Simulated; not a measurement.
# Angle-resolved view of monolayer T-SnS2, strain -3 %, part 2 of 2

Aim: the bands that angle-resolved photoemission would see on monolayer T-SnS2, strain -3 %, and the vacuum level. Spin–orbit coupling is left out of the bands unless a step names it.

DFT, PBEsol, plane-wave PAW, scalar-relativistic; PAW set soft_1.

So far, gap on the k-mesh (eV): step 2 (relaxation) 1.46.

### Step 3. Layer-resolved bands, DOS and potential

The main run: bands along the zone's path, the projected DOS and the planar potential.

input.yaml reads:

```yaml
crystal:
  lattice:
    - [3.5298299998, 0.0, 0.0]
    - [-1.7649149999, 3.0569224509, 0.0]
    - [0.0, 0.0, 17.934]
  atoms:
    - { symbol: S, position: [0.3333333333, 0.6666666667, 0.5841683623] }
    - { symbol: Sn, position: [0.0, 0.0, 0.5] }
    - { symbol: S, position: [0.6666666667, 0.3333333333, 0.4158316377] }
kpoints:
  mp_grid: { grid: [12, 12, 1] }
scf:
  occupations: { method: fermi_dirac, width: 0.02 }
  n_extra_bands: 8
hamiltonian:
  xc: pbesol
  pseudopotentials: { kind: paw, paw: { folder: soft_1 }, xc_functional: pbe }
output:
  forces: true
  write_potential: true
  volumetric_format: []
  dos:
    projected: true
    de: 0.05
    e_range: [-30, 12]
    method: { smearing: { sigma: 0.12, scheme: gaussian } }
  eigenstates:
    kpoints:
      - [0.33333333, 0.33333333, 0.0]
      - [0.31666667, 0.31666667, 0.0]
      - [0.3, 0.3, 0.0]
      - [0.28333333, 0.28333333, 0.0]
      - [0.26666667, 0.26666667, 0.0]
      - [0.25, 0.25, 0.0]
      # [... 40 more points ...]
      - [0.36666667, 0.26666667, 0.0]
      - [0.35, 0.3, 0.0]
    e_range: [-8.0, 6.0]
    unfold:
      supercell_matrix: [[1, 0, 0], [0, 1, 0], [0, 0, 1]]
      layers:
        axis: 3
        edges: [0.192792, 0.436874, 0.466544, 0.533456, 0.563126, 0.807208]
```

Started as:

```console
dft run input.yaml --threads 4 --pin off --max-ram 11264MiB --backend cpu --events-out ev --progress --plain --runs-dir out
```

Numbers of over 12 decimals in the logs are rounded to 6 here.

Log:

```text
[...]
Crystal: 3 atoms, lattice volume = 193.515 Å³
Basis set: ecut = 420 eV, 3773 PW (Γ), exchange–correlation on 48×48×240 points (8 copies of the dense FFT grid, shifted against one another)
Bands: 21, of which v1, the nominal top of the filled ones, is band 13 counted from 1 (12 counted from 0)
Symmetry: 12 space group operations
[...]
k-points: 19 of 144
[...]
SCF iter   1: F=—  HF=-7721.269132 eV  |F-HF|=—  |Δ(HF+E_count)|=         —  Δρ=2.31e-2  dr2=1.50e0  ethr=3.10e-3  ⟨swp⟩=9.8  Hψ=2982  notcnv=0
[...]
SCF iter   8: F=-7720.802408 eV  HF=-7720.802408 eV  |F-HF|=1.88e-8  |Δ(HF+E_count)|=   2.70e-7  Δρ=3.21e-6  dr2=2.48e-8  ethr=3.85e-10  ⟨swp⟩=21.7  Hψ=3999  notcnv=0
SCF 1 converged in 8 iterations: F = -7720.802408 eV  dr2 = 2.48e-8
[...]
NSCF: frozen V_eff on 48 k-points
SCF converged after 8 iterations
Free energy (F): -7720.802408 eV
[...]
Internal energy: -7720.802408 eV  (E = F + TS)
E sigma→0 (E₀):  -7720.802408 eV
Fermi energy:    -1.194294 eV
[...]
--- Forces (eV/Å), atoms counted from 1 ---
  atom   1  S      0.00000000     0.00000000     0.07059751
  atom   2  Sn     0.00000000     0.00000000     0.00000000
  atom   3  S     -0.00000000    -0.00000000    -0.07059751
  max |Σ_I F_I| component: 1.36e-31 eV/Å
--- Band table (eV; the first three rows and the last of 19) ---
  k-point 0: bands = [... 9 lower, -2.3815, -2.3815, -1.9652, -1.9652, 0.8347, 2.0419, 3.6823, 3.6823, ... 4 higher]
  k-point 1: bands = [... 9 lower, -3.0113, -2.6173, -2.3459, -1.9207, 1.1418, 2.4876, 3.4386, 3.8697, ... 4 higher]
  k-point 2: bands = [... 9 lower, -3.2612, -3.0903, -3.0745, -1.9456, 1.2858, 2.8345, 3.7804, 4.2861, ... 4 higher]
  k-point 18: bands = [... 9 lower, -5.9641, -5.5985, -2.9709, -2.9709, 0.5807, 3.7631, 3.7631, 5.6938, ... 4 higher]
```

It took 2.5 s on 4 threads of Intel Xeon Platinum 8375C at 2.90GHz (Ice Lake), shared host; peak memory 0.53 GiB; 9.1 s of CPU time.

This step gave:

```yaml
free_energy: -7720.8024 eV
fermi_energy: -1.194 eV
gap_on_the_k_mesh: 1.433 eV
zero_of_energy: valence-band maximum
share_of_occupied_states_in_no_projected_shell: 0.0059 of the occupied states in the window
ionisation_potential_upper_face: 6.467 eV
upper_vacuum_level_less_the_lowest_empty_level_kohn_sham_affinity: 5.033 eV
ionisation_potential_lower_face: 6.467 eV
```

A(k,E), total over k along the path and E. Zero: valence-band maximum.

Values in eV⁻¹, 12 rows by 16 columns, each cell a mean:
```
1.7 1.1 1.0 1.6 1.8 1.7 1.8 1.8 1.1 0.8 1.1 1.1 1.5 1.1 1.5 1.7
0.0 0.0 0.0 0.0 0.1 0.8 0.9 0.9 0.7 0.2 0.4 0.8 0.9 0.2 0.0 0.0
0.1 0.3 0.8 0.9 0.8 0.9 0.8 0.8 0.9 0.6 0.0 0.0 0.0 0.0 0.1 0.1
0.9 0.6 0.1 0.0 0.0 0.0 0.1 0.1 0.0 0.3 0.9 0.5 0.1 0.8 0.9 1.0
0.0 0.0 0.0 0.0 0.0 0.0 0.1 0.1 0.0 0.0 0.0 0.4 0.8 0.1 0.0 0.0
0.1 0.1 0.4 0.3 1.0 1.8 2.9 2.1 0.9 0.9 0.9 1.0 0.8 0.3 0.1 0.1
1.7 1.7 1.4 2.1 1.7 2.4 1.6 2.5 2.9 1.6 1.0 0.8 0.8 1.5 1.8 1.8
0.1 0.4 0.9 0.4 1.5 0.3 0.1 0.1 0.8 1.2 1.8 1.7 1.8 1.2 0.2 0.1
1.0 1.4 1.0 1.6 0.2 0.0 0.0 0.0 0.1 0.7 0.2 0.1 0.1 0.6 1.6 0.9
1.8 1.1 0.9 0.1 0.0 0.0 0.0 0.0 0.0 0.1 0.7 0.8 0.3 0.6 1.0 1.9
0.0 0.0 0.1 0.7 0.9 0.8 0.9 0.8 0.9 0.8 0.2 0.2 0.5 0.4 0.1 0.0
0.1 0.6 0.9 0.2 0.0 0.0 0.0 0.0 0.0 0.1 0.8 0.9 0.2 0.1 0.1 0.0
```
Columns: k along the path (Å⁻¹) from 0 to 2.81; rows upwards: E (eV) from -6.97 to 5.81.

A(k,E), top over k along the path and E. Zero: valence-band maximum.

Ten even steps from '_' (0.00 eV⁻¹) to '@' (1.72 eV⁻¹), each cell a mean:
```
====::::::::====::__::------::::..____..::::--==--..::======
________________..--..________........::..______....________
____________________....__......__________..::::..__________
________________________..__________________________________
__________..::::::::::______..::::__________________________
--::::::::..__________......______....________________::----
______________________________________::::________..::______
__________________________________________..::::::__________
____________________________________________________________
______________________............__________________________
________....__..==++++##@@%%==..::------------::::__________
++----::..::====::..==--..--++++::::::--::::::::--++**====++
__::------------::++==--------==##--..________________::::__
________::::____::..__________....::--::::::..______________
____..::..____--::______________..____--::--====++----______
__::::__..::--..__________________..______________..::::::__
**--::::..::________________________....______________::--**
..::::::..______________________________::..________..::::..
__________________________________________..::::::::..______
____________..::::::::::::::::::::::..______________________
__________::..________________________..____________________
______....______________________________......______________
```
Columns: k along the path (Å⁻¹) from 0 to 2.81; rows upwards: E (eV) from -6.97 to 5.81.

A(k,E), middle over k along the path and E. Zero: valence-band maximum.

Ten even steps from '0' (0.00 eV⁻¹) to '9' (1.23 eV⁻¹), each cell a mean:
```
874334673159996320022334314778
000110002630001122221000120000
000000000022012200000122100000
000000000000210000000000000000
000001232220001220000000000000
222221000001210002200000000223
000000000000000000032000022000
000000000000000000000232300000
000000000000000000000000000000
000000000000000000000000000000
000000001112431000000000000000
211100110021013211111111122122
011111111321112232100000000000
000011002100000110222211000000
000100042000000010012234532000
011023410000000002100000012110
533312000000000000110000000235
122210000000000000012100001221
000000000000000000000121221000
000000233333333333200000000000
000013100000000000131000000000
002420000000000000002320000000
```
Columns: k along the path (Å⁻¹) from 0 to 2.81; rows upwards: E (eV) from -6.97 to 5.81.

Peaks of A(k,E) at the labelled points: for each region the eleven nearest the zero at most, each over 6 % of that point's highest, and the highest may be left out; weight and spread sum the levels within three half widths or 0.3 eV, so near peaks share levels. Peaks of the spectral function, the first 40 of 60 rows:

```tsv
point	weight on	E (eV)	A (1/eV)	weight near the peak	rms spread of levels (eV)
K	total	-4.03	12.38	2	0
K	total	-3.67	6.556	1	0
K	total	-1.05	12.68	2	0
K	total	2.51	6.311	1	0
K	total	5.69	12.7	2	0
K	top	-4.03	3.301	0.532	0
K	top	-3.67	2.146	0.33	0
K	top	-1.05	4.299	0.678	0
K	top	2.51	2.167	0.343	0
K	top	5.69	3.338	0.526	0
K	middle	-4.03	3.061	0.498	0
K	middle	-3.67	0.461	0.064	0
K	middle	-1.05	1.58	0.249	0
K	middle	2.51	1.375	0.218	0
K	middle	5.69	4.125	0.65	0
Γ	total	-5.47	6.355	1	0
Γ	total	-1.43	6.42	1	0
Γ	total	-0.45	12.68	2	0
Γ	total	-0.05	12.53	2	0
Γ	total	2.75	6.192	1	0
Γ	total	3.97	6.362	1	0
Γ	total	5.61	12.78	2	0
Γ	top	-5.47	1.948	0.307	0
Γ	top	-1.43	2.043	0.318	0
Γ	top	-0.45	4.129	0.65	0
Γ	top	-0.05	4.373	0.699	0
Γ	top	2.75	1.379	0.223	0
Γ	top	3.97	1.323	0.208	0
Γ	top	5.61	2.293	0.357	0
Γ	middle	-5.47	1.815	0.286	0
Γ	middle	-1.43	0.753	0.117	0
Γ	middle	-0.45	1.315	0.208	0
Γ	middle	-0.05	1.066	0.169	0
Γ	middle	2.75	1.233	0.199	0
Γ	middle	3.97	1.344	0.211	0
Γ	middle	5.61	4.872	0.768	0
M	total	-4.95	6.359	1	0
M	total	-2.53	6.709	2	0.085
M	total	-2.37	6.889	2	0.085
M	total	-0.89	6.423	1	0
```

The DOS has structure finer than the step of the table below, so its rows give means over 1 eV, whole bins alone (the curve runs from -22.8 to 7.55 eV). Peaks (eV: height): total -20.8: 35.4, -11.2: 4.68, -0.9: 4.70, 5.9: 6.31; S 3p -2.6: 2.87, -2.2: 1.84, -0.9: 4.47, 5.9: 1.50; S 3s -12.0: 1.74, -11.2: 4.00, -5.5: 0.515; Sn 5p -2.6: 0.742, 5.4: 1.31, 5.9: 2.50, 6.6: 1.74; Sn 5s -7.1: 0.895, 2.1: 0.426, 2.7: 0.793, 3.2: 0.596.

DOS against E, zero at the valence-band maximum; means over each step; values in states/eV/cell:

```tsv
E (eV)	total	S 3p	S 3s	Sn 5p	Sn 5s	Sn 4d
-22	0	0	0	0	0	0
-21	9.99	0.0336	0.0256	0.00530	8.2e-4	9.92
-20	0.0130	1.6e-5	0	3.2e-6	0	0.0130
-19	0	0	0	0	0	0
-18	0	0	0	0	0	0
-17	0	0	0	0	0	0
-16	0	0	0	0	0	0
-15	0	0	0	0	0	0
-14	0.366	0.0207	0.198	0.0383	0.109	2.7e-4
-13	0.690	0.0374	0.387	0.146	0.118	0.00112
-12	1.58	0.0294	1.11	0.382	0.0453	0.00798
-11	1.36	0.0138	1.15	0.136	0.0364	0.0198
-10	0	0	0	0	0	0
-9	0	0	0	0	0	0
-8	7.7e-4	3.0e-4	8.4e-6	0	4.6e-4	0
-7	0.974	0.383	0.102	0.00319	0.476	0.00190
-6	0.816	0.307	0.213	0.00225	0.286	8.6e-4
-5	0.779	0.428	0.102	0.189	0.0490	8.1e-4
-4	1.20	0.756	0.0707	0.344	0.00495	0.00280
-3	2.03	1.44	0.0969	0.435	0.0224	0.00330
-2	1.54	1.20	0.0377	0.264	0.0156	0.00276
-1	3.57	3.36	0.0309	0.105	0.0148	0.0169
0	1.10	1.05	0.00471	0.0175	0.00103	0.00610
1	0.0492	0.0252	6.1e-4	4.2e-4	0.0191	5.1e-5
2	0.859	0.465	0.00784	0.0207	0.318	5.6e-4
3	1.09	0.573	0.0197	0.0416	0.412	4.0e-4
4	0.106	0.0117	0.0220	0.0554	0.00126	0
5	1.81	0.405	0.188	0.913	0.00796	1.6e-4
6	3.74	0.779	0.110	1.40	0.00483	2.6e-4
7	2.87	0.339	0.0366	0.652	0.00291	1.1e-4
```

Simulated valence spectra by photon energy, shown to 13 eV, since a deeper line would dwarf them at some energies; the 100 % can be that line's tail at the edge; this run's widths, added to any smearing of the DOS itself: Gaussian 0.2 eV, Lorentzian 0.05 eV. Table of intensity by binding energy, zero at the valence-band maximum; values in % of the maximum within 13 eV:

```tsv
binding energy (eV)	21.2 eV	40.8 eV	1486.7 eV	2984.3 eV	5950 eV
-1.0	0.390	0.249	0.151	0.0965	0.0673
-0.5	0.914	0.560	0.314	0.188	0.121
0.0	20.7	12.2	6.19	3.28	1.74
0.5	77.7	45.8	23.8	13.2	7.57
1.0	93.1	55.2	29.2	16.8	10.3
1.5	44.1	26.4	14.7	9.32	6.56
2.0	27.1	16.2	10.2	7.46	6.14
2.5	52.2	32.9	21.4	16.3	13.9
3.0	25.5	16.0	11.1	8.87	7.92
3.5	23.7	15.1	11.0	9.11	8.29
4.0	21.3	14.0	10.4	8.72	7.90
4.5	29.0	18.6	14.2	12.2	11.2
5.0	8.66	5.82	4.65	4.14	3.96
5.5	12.6	20.4	20.5	21.1	24.1
6.0	6.40	10.3	11.9	13.0	15.9
6.5	7.42	9.85	12.4	14.1	18.0
7.0	14.9	16.2	22.3	26.0	34.6
7.5	1.14	1.16	1.69	1.98	2.66
8.0	0.160	0.239	0.285	0.291	0.334
8.5	0.0943	0.193	0.220	0.211	0.221
9.0	0.0676	0.202	0.225	0.211	0.209
9.5	0.0526	0.252	0.274	0.258	0.251
10.0	0.0429	0.384	0.409	0.391	0.381
10.5	-	0.863	0.891	0.872	0.860
11.0	-	22.7	22.6	22.6	22.5
11.5	-	60.8	61.0	61.2	61.2
12.0	-	48.1	49.4	50.8	51.8
12.5	-	20.6	22.1	23.3	24.7
```

Maxima picked by a test of local sharpness, so broad peaks and shoulders can be missing; peaks within 0.45 eV of a curve's cut are left out. Valence peaks, by row, the first 40 of 64 rows:

```tsv
photon energy (eV)	binding energy (eV)	height (% of the maximum within 13 eV)	main shell	its share (%)
21.2	7.024	15.33	S 3p	99.17
21.2	5.524	13.43	S 3p	99.27
21.2	4.424	30.64	S 3p	79.19
21.2	3.824	23.99	S 3p	82.74
21.2	3.274	37.03	S 3p	84.14
21.2	2.674	65.89	S 3p	88.1
21.2	2.324	45.93	S 3p	88.54
21.2	0.9236	100	S 3p	98.77
40.8	20.87	1538	Sn 4d	99.8
40.8	13.82	11.6	S 3s	86.71
40.8	13.47	13.38	S 3s	86.07
40.8	13.07	16.13	S 3s	86.51
40.8	12.52	21.27	S 3s	88.42
40.8	12.02	49.52	S 3s	91.57
40.8	11.27	100	S 3s	94.14
40.8	7.024	16.51	S 3p	52.54
40.8	5.524	21.82	S 3s	59.12
40.8	4.424	19.46	S 3p	71.15
40.8	3.824	16.06	S 3p	70.55
40.8	3.274	23.52	S 3p	75.59
40.8	2.674	41.71	S 3p	79.41
40.8	0.9236	59.32	S 3p	95.01
1487	20.87	2387	Sn 4d	99.9
1487	13.82	13.76	S 3s	69.46
1487	13.47	15.47	S 3s	70.69
1487	13.07	18.11	S 3s	73.21
1487	12.52	22.93	S 3s	77.94
1487	12.02	50.93	S 3s	84.6
1487	11.27	100	S 3s	89.44
1487	7.024	22.85	Sn 5s	59.87
1487	6.374	13	Sn 5s	47.48
1487	5.524	21.98	S 3s	55.76
1487	4.424	14.76	S 3p	44.48
1487	3.274	16.92	S 3p	49.85
1487	2.674	27.69	S 3p	56.76
1487	0.9236	31.18	S 3p	85.74
2984	20.87	1601	Sn 4d	99.86
2984	13.82	15.12	S 3s	63.37
2984	13.47	16.81	S 3s	65.19
2984	13.07	19.42	S 3s	68.42
```

From the valence-band maximum. Planar mean, electrostatic potential against z:

z (Å), planar mean, electrostatic potential (eV) and a bar from the least value:
```
        0       6.47 ##############################
        1       6.47 ##############################
        2       6.47 ##############################
        3       6.47 ##############################
        4       6.47 ##############################
        5       6.45 ##############################
        6       6.04 #############################
        7      -2.14 #########
        8      -5.39 #
        9      -5.73 
       10      -5.49 #
       11      -1.12 ###########
       12       6.12 #############################
       13       6.45 ##############################
       14       6.47 ##############################
       15       6.47 ##############################
       16       6.47 ##############################
       17       6.47 ##############################
```

The intensity has structure finer than the step of the table below, so its rows give means over 2 eV, whole bins alone (the curve runs from -22.8 to 1.45 eV). Peaks (eV: height): S K-beta -0.8: 99.7; S K-beta, E along x -0.5: 81.6; S K-beta, E along y -0.5: 81.6; S K-beta, E along z -0.9: 146; S L2,3 -11.2: 97.2, -5.5: 13.7.

Shapes are the site's partial DOS without matrix elements, which overweights lines from ligand s bands. The intensity by emission energy less the core level's binding energy, zero at the valence-band maximum; means over each step; values in % of the unpolarised maximum:

```tsv
emission energy less the core level's binding energy (eV)	S K-beta	S K-beta, E along x	S K-beta, E along y	S K-beta, E along z	S L2,3
-20	0.444	0.442	0.442	0.447	0.307
-18	0.162	0.157	0.157	0.173	0.0315
-16	0.228	0.211	0.211	0.262	0.0811
-14	0.921	0.665	0.665	1.43	7.45
-12	1.35	1.20	1.20	1.66	46.3
-10	0.853	0.880	0.880	0.797	2.33
-8	4.46	5.66	5.66	2.05	0.828
-6	13.4	12.9	12.9	14.2	6.82
-4	30.2	32.6	32.6	25.3	2.81
-2	61.9	56.5	56.5	72.6	2.32
0	47.8	46.0	46.0	51.5	0.321
```

The spectra weight each projected shell by its atomic cross section (Dirac–Hartree–Slater) and angular factor, for unpolarised light with the analyser at 90° from the beam. Broadening, on top of any smearing of the DOS itself: a Gaussian of 0.2 eV and a Lorentzian of 0.05 eV plus 0 times the binding energy (full widths), Fermi edge at 20 K. Each atom is damped by exp[−depth/(λ cos θ)], θ = 75° from the normal, λ from the universal curve. Curves are cut 10 eV under the photon energy, above any shell that the free atom's threshold puts out of reach, or at the lower edge of the window: 10.2 eV at 21.2 eV, 22.9 eV at 40.8 eV, 22.9 eV at 1486.7 eV, 22.9 eV at 2984.3 eV and 22.9 eV at 5950 eV. Dipole terms alone, which is rough above 3 keV; no background, satellites or final-state effects.

Share of each shell in the spectrum's area (%), by photon energy:

```tsv
shell	21.2 eV	40.8 eV	1486.7 eV	2984.3 eV	5950 eV
S 3s	0.0	12.9	9.1	12.8	19.1
S 3p	92.7	14.6	5.2	3.7	2.7
Sn 5s	0.0	0.5	1.8	3.7	8.3
Sn 5p	7.2	1.2	1.8	3.1	5.2
Sn 4d	0.0	70.8	82.0	76.8	64.7
```

Regions along c: top from 10.1 to 14.5 Å, middle from 8.4 to 9.6 Å.

States with weight above 0.08 nearest the zero at K of the zone, within the window kept, -7.3 to 5.8 eV (levels that the program groups as degenerate share a row):

```tsv
E (eV)	weight, total	weight, top	weight, middle
-4.04	2.00	0.53	0.50
-3.68	1.00	0.33	0.06
-1.05	2.00	0.68	0.25
2.50	1.00	0.34	0.22
5.68	2.00	0.53	0.65
```

States with weight above 0.08 nearest the zero at Γ of the zone, within the window kept, -7.3 to 5.8 eV (levels that the program groups as degenerate share a row):

```tsv
E (eV)	weight, total	weight, top	weight, middle
-5.47	1.00	0.31	0.29
-1.43	1.00	0.32	0.12
-0.46	2.00	0.65	0.21
-0.04	2.00	0.70	0.17
2.75	1.00	0.22	0.20
3.96	1.00	0.21	0.21
5.60	2.00	0.36	0.77
```

States with weight above 0.08 nearest the zero at M of the zone, within the window kept, -7.3 to 5.8 eV (levels that the program groups as degenerate share a row):

```tsv
E (eV)	weight, total	weight, top	weight, middle
-7.11	1.00	0.20	0.31
-4.96	1.00	0.29	0.18
-2.54	1.00	0.31	0.21
-2.37	1.00	0.26	0.21
-0.89	1.00	0.32	0.15
-0.39	1.00	0.38	0.04
1.43	1.00	0.28	0.24
4.56	1.00	0.26	0.17
5.79	1.00	0.28	0.24
5.82	1.00	0.33	0.18
```

The largest force component on a free atom is 0.071 eV/Å. The relaxation held a dispersion term that this run leaves out, so the two needn't agree; the term doesn't enter the levels.

### Step 4. Outcome

- ionisation potential: 6.47 eV
- electron affinity (Kohn–Sham): 5.03 eV

What this shows: The valence top of monolayer T-SnS2, strain -3 % lies 6.47 eV below the vacuum and the lowest empty level 5.03 eV. The gap on the path is indirect, from a point between Γ and M to M. At 21.2 eV the valence spectrum has its highest listed peaks within 9.75 eV at 0.9 eV (S 3p), 2.3 eV (S 3p), 2.7 eV (S 3p), 3.3 eV (S 3p) and 4.4 eV (S 3p). At 1486.7 eV the valence spectrum has its highest listed peaks within 13 eV at 0.9 eV (S 3p), 2.7 eV (S 3p), 11.3 eV (S 3s) and 12.0 eV (S 3s), and the deeper Sn 4d line at 20.9 eV is higher still (without the spin–orbit splitting that a measurement shows). The shell named is the one with most of the intensity, cross sections included, not always the one with most states there. In the main run, from 1486.7 eV towards hard X-rays the S 3s share grows by 10 points, as its cross section falls more slowly with photon energy than those of the shells it gains on. The strain counts from the parent's lattice, not from this functional's own. Semilocal functionals put filled localised shells such as Sn 4d too near the top of the filled states. Spin–orbit coupling is left out, which matters for the heavy atoms here. The affinity uses the Kohn–Sham gap, which is too small, so the true affinity is lower and the true ionisation potential usually higher.

[Logs are printed without paths, hosts, clocks, repeated set-up lines and the standing remarks that a program may print on its own settings, such as how far it seeks lower states.]

[Hosts, paths, dates, database ids (printed as entryN), source tags and the programs' standing remarks are cut or masked in the printed files.]

[Maps of the electrostatic potential energy from the program leave out the sawtooth potential of an applied field or a dipole correction, so their vacuum need not be flat; work functions include it.]
